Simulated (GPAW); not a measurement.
# KBr: what the settings do to the optical spectrum

How far do the settings move the optical read-outs of KBr?

Main program and level: GPAW 26.7.0; DFT, LDA, plane-wave PAW (GPAW data sets), scalar-relativistic, RPA, optical limit.

## (1) Starting point

Symmetry: Fm-3m, No. 225, cubic system. Conventional cell: a = 6.600 Å, b = 6.600 Å, c = 6.600 Å, α = 90.00°, β = 90.00°, γ = 90.00°. Br has 6 K at 3.30 Å nearest. Nearest to K lie 6 Br at 3.30 Å. Farther neighbours and most contacts between anions are not listed.

Coordinates:

```cif
data_structure
_symmetry_space_group_name_H-M 'P 1'
_symmetry_Int_Tables_number 1
_cell_length_a 4.6669
_cell_length_b 4.6669
_cell_length_c 4.6669
_cell_angle_alpha 60.000
_cell_angle_beta 60.000
_cell_angle_gamma 60.000
_cell_volume 71.87
loop_
_atom_site_label
_atom_site_type_symbol
_atom_site_fract_x
_atom_site_fract_y
_atom_site_fract_z
_atom_site_occupancy
Br1 Br 0.50000 0.50000 0.50000 1
K2 K 0.00000 0.00000 0.00000 1
```

## (2) Ground state

The self-consistent density comes first; it also tells whether there is a gap, which decides the occupations and the need for a Drude term.

This step: DFT, LDA, plane-wave PAW (GPAW data sets), scalar-relativistic, ground state (GPAW 26.7.0).

File gs.py:

```python
from ase import Atoms
from ase.dft.bandgap import bandgap
from gpaw import GPAW, PW, FermiDirac

atoms = Atoms(['Br', 'K'],
              cell=[[0.000000000000, 3.300000000000, 3.300000000000],
                    [3.300000000000, 0.000000000000, 3.300000000000],
                    [3.300000000000, 3.300000000000, 0.000000000000]],
              scaled_positions=[[0.500000000000, 0.500000000000, 0.500000000000],
                                [0.000000000000, 0.000000000000, 0.000000000000]],
              pbc=[True, True, True])
atoms.calc = GPAW(mode=PW(450), xc='LDA', kpts={'size': (6, 6, 6), 'gamma': True},
                  occupations=FermiDirac(0.05), maxiter=150, txt='gs.txt')
print('energy (eV)', atoms.get_potential_energy())
print('Fermi level (eV)', atoms.calc.get_fermi_level())
print('valence electrons', atoms.calc.get_number_of_electrons())
print('gap (eV)', bandgap(atoms.calc, output=None)[0])
print('direct gap (eV)', bandgap(atoms.calc, direct=True, output=None)[0])
atoms.calc.write('gs.gpw')
```

Run with:

```console
$ OMP_NUM_THREADS=1 python gs.py
```

Numbers of over 12 decimals in the logs are rounded to 6 here.

The log of the run:

```text
__  _  _
 | _ |_)|_||  |
 |__||  | ||/\| - 26.7.0

Versions:
  Python: 3.12.14
  ASE:    3.29.0
  Numpy:  2.5.5
  Scipy:  1.18.1
  Libxc:  7.0.0

Input parameters:
  mode=PW(ecut=450.000000),
  kpts=MonkhorstPack(size=(6, 6, 6), gamma=True),
  maxiter=150,
  occupations=Occupations(name='fermi-dirac', width=0.05, fixmagmom=False),
  xc=XC(name='LDA')

Diagonalizing LCAO Hamiltonian
Converting LCAO to pw mode

[...]
|          1 |       -12.833 |     2.000 |
|          2 |       -11.622 |     2.000 |
[...]
|          7 |        -0.480 |     2.000 |
|          8 |         3.557 |     0.000 |

Gap: 4.037 eV
Transition (v -> c):
  (s=0, k=0, n=7, [0.00, 0.00, 0.00]) -> (s=0, k=0, n=8, [0.00, 0.00, 0.00])
No difference between direct/indirect transitions

--- standard output ---
energy (eV) -6.981031
Fermi level (eV) 1.256359
valence electrons 16.0
gap (eV) 4.037363
direct gap (eV) 4.037363
[key lines of the parts left out:]
Converged in 8 steps
Free energy:      -6.981031
dipole moment: (-23.977906, -23.977906, -23.977906)  # |e|*Ang
```

Wall time 6.6 s (1 thread of Arm Neoverse V1, shared host); peak memory 0.13 GiB.

Numbers from this step:

* energy: -6.981 eV
* Fermi energy: 1.256 eV
* gap on the k-mesh: 4.037 eV
* direct gap on the mesh: 4.037 eV
* electrons: 16

There is a gap, 4.04 eV on this mesh (points off the mesh can give less), so no carriers' term is needed.

## (3) Bands for the response

The response needs many more empty bands than the density does.

This step: DFT, LDA, plane-wave PAW (GPAW data sets), scalar-relativistic, bands at fixed density (GPAW 26.7.0).

File nscf.py:

```python
from ase.dft.bandgap import bandgap
from gpaw import GPAW, FermiDirac

calc = GPAW('gs.gpw').fixed_density(kpts={'size': (16, 16, 16), 'gamma': True}, nbands=49, convergence={'bands': 43},
                                    occupations=FermiDirac(0.001), txt='nscf.txt')
print('gap (eV)', bandgap(calc, output=None)[0])
print('direct gap (eV)', bandgap(calc, direct=True, output=None)[0])
print('top band over the Fermi level (eV)', min(calc.get_eigenvalues(kpt=k)[42] for k in range(len(calc.get_ibz_k_points()))) - calc.get_fermi_level())
calc.write('full.gpw', mode='all')
```

Run with:

```console
$ OMP_NUM_THREADS=1 python nscf.py
```

The log of the run:

```text
Diagonalizing LCAO Hamiltonian
Converting LCAO to pw mode
convergence criteria:
- Maximum integral of absolute [eigenst]ate change: 4e-08 eV^2 / valence electron
maximum number of iterations: 150

SCF iterations
|iter     |      energy | eigst |  dens |
|iter:   1||             | +3.77 |       |
|iter:   2||             | +2.45 |       |
|iter:   3||             | +1.38 |       |
[...]
|iter:  13||             | -6.68 |       |
|iter:  14||             | -7.08 |       |
|iter:  15||             | -7.47c|       |
SCF steps: 15
  __  _  _
 | _ |_)|_||  |
 |__||  | ||/\| - 26.7.0

Versions:
  Python: 3.12.14
  ASE:    3.29.0
  Numpy:  2.5.5
  Scipy:  1.18.1
  Libxc:  7.0.0

Input parameters:
  mode=PW(ecut=450.000000),
  convergence={'bands': 43},
  gpts=array([24, 24, 24]),
  kpts=MonkhorstPack(size=(16, 16, 16), gamma=True),
  maxiter=150,
  nbands=49,
  occupations=Occupations(name='fermi-dirac', width=0.001, fixmagmom=False),
  parallel={},
  xc=XC(name='LDA')

--- standard output ---
gap (eV) 4.037363
direct gap (eV) 4.037363
top band over the Fermi level (eV) 29.882015
```

It took 5.2 min on 1 thread; peak memory 0.36 GiB.

## (4) Dielectric function, RPA

Local fields let the induced charge screen the field inside the cell, which as a rule lowers ε, most along directions where the density is uneven.

This step: DFT, LDA, plane-wave PAW (GPAW data sets), scalar-relativistic, RPA, optical limit (GPAW 26.7.0).

File df.py:

```python
from gpaw.response.df import DielectricFunction

df = DielectricFunction('full.gpw', frequencies={'type': 'nonlinear', 'domega0': 0.03, 'omega2': 8},
                        ecut=50,
                        eta=0.1,
                        nbands=43,
                        txt='df.txt')
for direction in ['x']:
    df.get_dielectric_function(xc='RPA', direction=direction, filename=f'df_{direction}.csv')
```

Run with:

```console
$ OMP_NUM_THREADS=1 python df.py
```

The log of the run:

```text
Using integrator: PointIntegrator
NonLinearFrequencyDescriptor(from 0.000 to 62.602 eV, 493 points)
Nonperiodic BCs:  [False False False]
Using integrator: PointIntegrator
NonLinearFrequencyDescriptor(from 0.000 to 62.602 eV, 493 points)
Nonperiodic BCs:  [False False False]

Calculating chi0 body with:
    Ground state adapter containing:
    Number of spins: 1
    Number of kpoints: 4096
    Number of irreducible kpoints: 145
    Number of completely occupied states: 8
    Number of partially occupied states: 8

    Linear response parametrization:
    q_c: [0.0, 0.0, 0.0]
[...]
Calculating chi0 optical extensions with:
    Ground state adapter containing:
    Number of spins: 1
    Number of kpoints: 4096
    Number of irreducible kpoints: 145
    Number of completely occupied states: 8
    Number of partially occupied states: 8

    Linear response parametrization:
    Number of frequency points: 493
    Planewave cutoff: 50.0
    Number of bands: 43
    Number of planewaves: 59
    Broadening (eta): 0.1
Integrating chi0 head and wings.

Symmetries of q_c:
    Direct symmetries (Uq -> q): 48
    Indirect symmetries (TUq -> q): 0
In total 48 allowed symmetries.

145 groups of equivalent kpoints. 96.4599609375% reduction.

Integral kind: spectral function wings
```

Wall time 38 s (1 thread); peak memory 0.3 GiB.

This step gave:

* electronic dielectric constant ε∞, mean over x, y and z (by symmetry where fewer were run): 2.473
* main peak of Im epsilon, first axis: 6.987 eV

The Im ε, E ∥ x has structure finer than the step of the table below, so its rows give means over 0.5 eV, whole bins alone (the curve runs from 0 to 19.9 eV). Peaks (eV: height): 6.99: 3.16, 9.68: 2.56, 16.23: 1.31.

Values under the direct gap are tails of Lorentzian lines. Table of Im ε, E ∥ x by photon energy; means over each step:

```
photon energy (eV)  Im ε, E ∥ x
               0.5      0.00227
               1.0      0.00471
               1.5      0.00754
               2.0       0.0111
               2.5       0.0161
               3.0       0.0241
               3.5       0.0416
               4.0        0.174
               4.5        0.513
               5.0        0.736
               5.5        0.934
               6.0         1.46
               6.5         2.46
               7.0         3.04
               7.5         2.20
               8.0         1.52
               8.5         1.32
               9.0         2.03
               9.5         2.46
              10.0         2.44
              10.5         2.17
              11.0         1.44
              11.5        0.956
              12.0        0.903
              12.5        0.770
              13.0        0.432
              13.5        0.197
              14.0        0.216
              14.5        0.411
              15.0        0.673
              15.5        0.834
              16.0         1.02
              16.5        0.981
              17.0        0.639
              17.5        0.600
              18.0        0.693
              18.5        0.828
              19.0        0.843
              19.5        0.668
```

## (5) Coarser mesh, 8×8×8

The spectrum is a sum over the zone, so the mesh is the first thing to converge.

This step: DFT, LDA, plane-wave PAW (GPAW data sets), scalar-relativistic, bands at fixed density (GPAW 26.7.0).

nscf.py, as its differences from that of step 3:

```diff
@@ -3,3 +3,3 @@
 
-calc = GPAW('gs.gpw').fixed_density(kpts={'size': (16, 16, 16), 'gamma': True}, nbands=49, convergence={'bands': 43},
+calc = GPAW('gs.gpw').fixed_density(kpts={'size': (8, 8, 8), 'gamma': True}, nbands=49, convergence={'bands': 43},
                                     occupations=FermiDirac(0.001), txt='nscf.txt')
```

Run with:

```console
$ OMP_NUM_THREADS=1 python nscf.py
```

The log of the run:

```text
Diagonalizing LCAO Hamiltonian
Converting LCAO to pw mode
convergence criteria:
- Maximum integral of absolute [eigenst]ate change: 4e-08 eV^2 / valence electron
maximum number of iterations: 150

SCF iterations
|iter     |      energy | eigst |  dens |
|iter:   1||             | +3.77 |       |
|iter:   2||             | +2.46 |       |
|iter:   3||             | +1.38 |       |
[...]
|iter:  18||             | -7.15 |       |
|iter:  19||             | -7.34 |       |
|iter:  20||             | -7.48c|       |
SCF steps: 20
  __  _  _
 | _ |_)|_||  |
 |__||  | ||/\| - 26.7.0

Versions:
  Python: 3.12.14
  ASE:    3.29.0
  Numpy:  2.5.5
  Scipy:  1.18.1
  Libxc:  7.0.0

Input parameters:
  mode=PW(ecut=450.000000),
  convergence={'bands': 43},
  gpts=array([24, 24, 24]),
  kpts=MonkhorstPack(size=(8, 8, 8), gamma=True),
  maxiter=150,
  nbands=49,
  occupations=Occupations(name='fermi-dirac', width=0.001, fixmagmom=False),
  parallel={},
  xc=XC(name='LDA')

--- standard output ---
gap (eV) 4.037363
direct gap (eV) 4.037363
top band over the Fermi level (eV) 29.882015
```

It took 77 s on 1 thread; peak memory 0.19 GiB.

Against step 3 (now k-mesh 8×8×8), the gap on the k-mesh stays at 4.04 eV.

## (6) Dielectric function on the coarser mesh, 8×8×8

This step: DFT, LDA, plane-wave PAW (GPAW data sets), scalar-relativistic, RPA, optical limit (GPAW 26.7.0).

df.py is that of step 4.

Run with:

```console
$ OMP_NUM_THREADS=1 python df.py
```

The log of the run:

```text
Using integrator: PointIntegrator
NonLinearFrequencyDescriptor(from 0.000 to 62.602 eV, 493 points)
Nonperiodic BCs:  [False False False]
Using integrator: PointIntegrator
NonLinearFrequencyDescriptor(from 0.000 to 62.602 eV, 493 points)
Nonperiodic BCs:  [False False False]

Calculating chi0 body with:
    Ground state adapter containing:
    Number of spins: 1
    Number of kpoints: 512
    Number of irreducible kpoints: 29
    Number of completely occupied states: 8
    Number of partially occupied states: 8

    Linear response parametrization:
    q_c: [0.0, 0.0, 0.0]
[...]
Calculating chi0 optical extensions with:
    Ground state adapter containing:
    Number of spins: 1
    Number of kpoints: 512
    Number of irreducible kpoints: 29
    Number of completely occupied states: 8
    Number of partially occupied states: 8

    Linear response parametrization:
    Number of frequency points: 493
    Planewave cutoff: 50.0
    Number of bands: 43
    Number of planewaves: 59
    Broadening (eta): 0.1
Integrating chi0 head and wings.

Symmetries of q_c:
    Direct symmetries (Uq -> q): 48
    Indirect symmetries (TUq -> q): 0
In total 48 allowed symmetries.

29 groups of equivalent kpoints. 94.3359375% reduction.

Integral kind: spectral function wings
```

Elapsed: 10 s, on 1 thread; peak memory 0.28 GiB.

Read-outs, printed or worked out from the files:

| Property | Result |
| --- | --- |
| main peak of Im epsilon, first axis | 6.910 eV |
| centre of weight of the strongest loss peak in the window | 12.32 eV |

The Im ε has structure finer than the step of the table below, so its rows give means over 1 eV, whole bins alone (the curve runs from 0 to 19.9 eV). Peaks (eV: height): base run 7.0: 3.16, 9.7: 2.56, 16.2: 1.31; dielectric function on the coarser mesh, 8×8×8 4.6: 0.919, 5.4: 1.44, 6.3: 2.50, 6.9: 3.39, 9.9: 2.82, 16.1: 1.33, 18.9: 0.992.

The runs together. Table of Im ε by photon energy; means over each step:

```
photon energy (eV)  base run  dielectric function on the coarser mesh, 8×8×8
                 1   0.00475                                         0.00476
                 2    0.0113                                          0.0113
                 3    0.0251                                          0.0252
                 4     0.213                                           0.199
                 5     0.722                                           0.793
                 6      1.52                                            1.50
                 7      2.83                                            2.81
                 8      1.56                                            1.55
                 9      1.97                                            1.96
                10      2.42                                            2.43
                11      1.48                                            1.48
                12     0.905                                           0.906
                13     0.435                                           0.438
                14     0.246                                           0.251
                15     0.655                                           0.654
                16     0.997                                           0.964
                17     0.677                                           0.706
                18     0.699                                           0.695
                19     0.811                                           0.808
```

ε∞ stays at 2.47 and the main peak goes from 6.99 to 6.91 eV, in 25 % of the base run's time with the bands' step included (this step alone took 10 s, against 38 s).

## (7) Summary of results

- electronic dielectric constant ε∞, mean over x, y and z (by symmetry where fewer were run) (RPA): 2.47
- main peak of Im epsilon, first axis: 6.99 eV

In words: ε∞ changes by under 1 % in “dielectric function on the coarser mesh, 8×8×8”. On the mesh the gap is 4.04 eV and the least direct gap 4.04 eV. Excitons and phonon-assisted transitions are missing; LDA gaps are as a rule too small, which pulls the onset down and ε∞ up. The sum runs over mesh points, so small or evenly spaced maxima can still be ripples of the mesh.

[Machine, clock and banner lines and Python warnings are left out of the logs.]

[Logs are printed without paths, hosts, clocks, repeated set-up lines and the standing remarks that a program may print on its own settings, such as how far it seeks lower states.]

[Hosts, paths, dates, database ids (printed as entryN), source tags and the programs' standing remarks are cut or masked in the printed files.]
